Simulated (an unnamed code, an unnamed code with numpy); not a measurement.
# GaP: band edges against volume, part 4 of 4

How does the volume move the gap of GaP? The cell was relaxed beforehand at this level; its volume lies 3.3 % under that of the starting entry.

unnamed code; DFT LDA, scalar-relativistic, plane waves, PAW.

So far, gap (eV): step 5 (curvature at the band edges, V/V0 1.06) 1.13; step 8 (V/V0 1.03) 1.20; step 11 (V/V0 0.97) 1.29; step 14 (V/V0 0.94) 1.24; step 17 (V/V0 0.9) 1.16.

**19. Bands over the whole zone, band mesh 18×18×8, V/V0 0.85**

Contents of input.yaml:

```yaml
crystal:
  lattice:
    - [3.5915968735, -2.699e-07, 0.0]
    - [-1.795798203, 3.1104142675, 0.0]
    - [0.0, 0.0, 5.9580940939]
  atoms:
    - { symbol: Ga, position: [0.6666666667, 0.3333333333, 0.5011157396] }
    - { symbol: Ga, position: [0.3333333333, 0.6666666667, 0.0011157396] }
    - { symbol: P, position: [0.6666666667, 0.3333333333, 0.8728842604] }
    - { symbol: P, position: [0.3333333333, 0.6666666667, 0.3728842604] }
kpoints:
  mp_grid: { grid: [9, 9, 4] }
  band_path:
    path:
      - [[0.0, 0.0, 0.0], [0.5, 0.0, 0.0], [0.33333333, 0.33333333, 0.0], [0.0, 0.0, 0.0], [0.0, 0.0, 0.5], [0.5, 0.0, 0.5], [0.33333333, 0.33333333, 0.5], [0.0, 0.0, 0.5]]
      - [[0.5, 0.0, 0.5], [0.5, 0.0, 0.0]]
      - [[0.33333333, 0.33333333, 0.5], [0.33333333, 0.33333333, 0.0]]
    npoints: 8
hamiltonian:
  xc: lda
scf:
  occupations: { method: gaussian, width: 0.01 }
  n_extra_bands: 10
output:
  eigenvalues: true
  boltztrap: { nscf_kmesh: [18, 18, 8] }
checkpoint:
  read: start.run
  write: ck
  compress: false
  write_wavefunctions: false
  write_every: 100000
```

Run with:

```sh
dft run input.yaml --threads 4 --pin off --max-ram 8192MiB --backend cpu --events-out ev --progress --plain --runs-dir out
```

Numbers of over 12 decimals in the logs are rounded to 6 here.

Output:

```text
[...]
Crystal: 4 atoms, lattice volume = 66.560 Å³
Basis set: ecut = 420 eV, 1291 PW (Γ)
Bands: 28, of which v1, the nominal top of the filled ones, is band 18 counted from 1 (17 counted from 0)
Symmetry: 12 space group operations
[...]
k-points: 36 of 324 (time reversal used)
[...]
--- Band table (eV; the first three rows and the last of 36) ---
  k-point 0: bands = [... 14 lower, 8.1393, 9.4021, 9.7554, 9.7554, 11.5144, 12.7817, 13.1077, 13.1077, ... 6 higher]
  k-point 1: bands = [... 14 lower, 8.3236, 8.3236, 9.4418, 9.4418, 11.7209, 13.2003, 13.3529, 13.3529, ... 6 higher]
  k-point 2: bands = [... 14 lower, 8.8236, 8.8236, 8.8236, 8.8236, 12.3256, 12.3256, 13.9932, 13.9932, ... 6 higher]
  k-point 35: bands = [... 14 lower, 4.5271, 4.5271, 7.4134, 7.4134, 12.1721, 12.1721, 14.1362, 14.1362, ... 6 higher]
[key lines of the parts left out:]
SCF converged after 2 iterations
Free energy (F): -8866.840833 eV
Fermi energy:    10.296058 eV
```

Elapsed: 7.8 s, on 4 threads of Arm Neoverse V2, shared host; peak memory 0.42 GiB.

Electronic bands along the path, in eV, zero at the Fermi level of the run; v1 is the highest filled band, c1 the lowest empty one:

```csv
point,v4,v3,v2,v1,c1,c2,c3,c4
Γ,-2.16,-0.89,-0.54,-0.54,1.22,2.49,2.81,2.81
halfway,-3.98,-3.33,-2.04,-1.44,1.18,3.15,3.57,3.90
M,-5.97,-4.10,-3.96,-2.13,0.50,2.61,2.95,3.79
halfway,-6.00,-5.09,-4.07,-3.40,1.49,2.56,4.32,4.92
K,-6.66,-4.68,-4.68,-4.36,0.70,5.20,5.20,6.33
halfway,-4.67,-4.09,-2.28,-2.23,2.53,2.89,3.67,3.72
Γ,-2.16,-0.89,-0.54,-0.54,1.22,2.49,2.81,2.81
halfway,-1.97,-1.97,-0.85,-0.85,1.43,2.90,3.06,3.06
A,-1.47,-1.47,-1.47,-1.47,2.03,2.03,3.70,3.70
halfway,-3.84,-3.84,-2.56,-2.56,1.72,1.72,4.01,4.01
L,-3.39,-3.39,-3.30,-3.30,0.96,0.96,2.02,2.02
halfway,-4.80,-4.80,-3.04,-3.04,1.65,1.65,3.43,3.43
H,-5.77,-5.77,-2.88,-2.88,1.88,1.88,3.84,3.84
halfway,-3.74,-3.74,-3.47,-3.47,2.73,2.73,4.02,4.02
A,-1.47,-1.47,-1.47,-1.47,2.03,2.03,3.70,3.70
jump to L,-3.39,-3.39,-3.30,-3.30,0.96,0.96,2.02,2.02
halfway,-5.01,-3.89,-3.27,-2.54,0.73,1.14,2.96,3.85
M,-5.97,-4.10,-3.96,-2.13,0.50,2.61,2.95,3.79
jump to H,-5.77,-5.77,-2.88,-2.88,1.88,1.88,3.84,3.84
halfway,-6.43,-4.88,-3.81,-3.81,1.66,3.30,3.30,6.06
K,-6.66,-4.68,-4.68,-4.36,0.70,5.20,5.20,6.33
```

On this path the gap is indirect, 1.04 eV, with the valence top at Γ and the conduction bottom at M. The least direct gap is 1.76 eV.

**20. Effective masses, V/V0 0.85**

input.yaml, the sections that differ from step 19:

```yaml
kpoints:
  mp_grid: { grid: [9, 9, 4] }
output:
  eigenvalues: true
  eigenstates:
    kpoints:
      - [0.0, -0.5, 0.0]
      - [0.004572963, -0.502286481, 0.0]
      - [0.0, -0.496039698, 0.0]
      - [0.0, -0.5, 0.007586081]
      - [0.003233573, -0.49881643, 0.0]
      - [0.003233574, -0.504417143, 0.0]
      - [0.003233573, -0.501616786, 0.005364169]
      - [0.003233573, -0.501616786, -0.005364169]
      [... 204 more points cut here ...]
# crystal, hamiltonian, scf, checkpoint: as in step 19
```

Output:

```text
[...]
Crystal: 4 atoms, lattice volume = 66.560 Å³
Basis set: ecut = 420 eV, 1291 PW (Γ)
Bands: 28, of which v1, the nominal top of the filled ones, is band 18 counted from 1 (17 counted from 0)
Symmetry: 12 space group operations
[...]
k-points: 36 of 324 (time reversal used)
[...]
--- Band table (eV; the first three rows and the last of 36) ---
  k-point 0: bands = [... 14 lower, 8.1393, 9.4021, 9.7554, 9.7554, 11.5144, 12.7817, 13.1077, 13.1077, ... 6 higher]
  k-point 1: bands = [... 14 lower, 8.3236, 8.3236, 9.4418, 9.4418, 11.7209, 13.2003, 13.3529, 13.3529, ... 6 higher]
  k-point 2: bands = [... 14 lower, 8.8236, 8.8236, 8.8236, 8.8236, 12.3256, 12.3256, 13.9932, 13.9932, ... 6 higher]
  k-point 35: bands = [... 14 lower, 4.5271, 4.5271, 7.4134, 7.4134, 12.1721, 12.1721, 14.1362, 14.1362, ... 6 higher]
[key lines of the parts left out:]
SCF converged after 2 iterations
Free energy (F): -8866.840833 eV
Fermi energy:    10.296058 eV
```

It took 7.5 s on 4 threads; peak memory 0.44 GiB; 29 s of CPU time.

At V/V0 = 0.85 the gap is 1.04 eV, from Γ to M, against 1.16 eV (Γ to M) at 0.9.

**21. The series**

This step: DFT LDA, scalar-relativistic, plane waves, PAW (unnamed code with numpy post-processing).

Series, by row:

| V/V0 | pressure (GPa) | gap (eV) | VBM | CBM | electron conductivity mass (m_e) | hole conductivity mass (m_e) |
| --- | --- | --- | --- | --- | --- | --- |
| 1.06 | -4.6 | 1.126 | Γ | Γ | 0.168 | 0.711 |
| 1.03 | -2.49 | 1.205 | Γ | Γ | 0.172 | 0.684 |
| 0.97 | 2.92 | 1.286 | Γ | M | 0.312 | 0.653 |
| 0.94 | 6.36 | 1.236 | Γ | M | 0.306 | 0.617 |
| 0.9 | 11.92 | 1.159 | Γ | M | 0.3 | 0.597 |
| 0.85 | 20.8 | 1.043 | Γ | M | 0.293 | 0.567 |

Table of gap by pressure:

| pressure (GPa) | gap (eV) |
| --- | --- |
| -4.6 | 1.13 |
| -2.5 | 1.20 |
| 2.9 | 1.29 |
| 6.4 | 1.24 |
| 11.9 | 1.16 |
| 20.8 | 1.04 |

**22. What came out**

```json
{"V/V0, first and last": "1.06 and 0.85", "pressure (GPa), first and last": "-4.6 and 20.8", "gap (eV), first and last": "1.126 and 1.043", "CBM, first and last": "Γ and M", "electron conductivity mass (m_e), first and last": "0.168 and 0.293", "hole conductivity mass (m_e), first and last": "0.711 and 0.567"}
```

In words: The conduction-band minimum moves to another point within the series. The gap rises and then falls with pressure. A real crystal may change phase within this range. Semilocal functionals usually give gaps that are too small, and light masses that are too light along with them. Spin–orbit coupling is left out, which can shift and split bands of the heavier elements.

[Launcher and loader lines and one remark on files are left out of these logs.]

[Logs are printed without paths, hosts, clocks, repeated set-up lines and the standing remarks that a program may print on its own settings, such as how far it seeks lower states.]

[Hosts, paths, dates, database ids (printed as entryN), source tags and the programs' standing remarks are cut or masked in the printed files.]
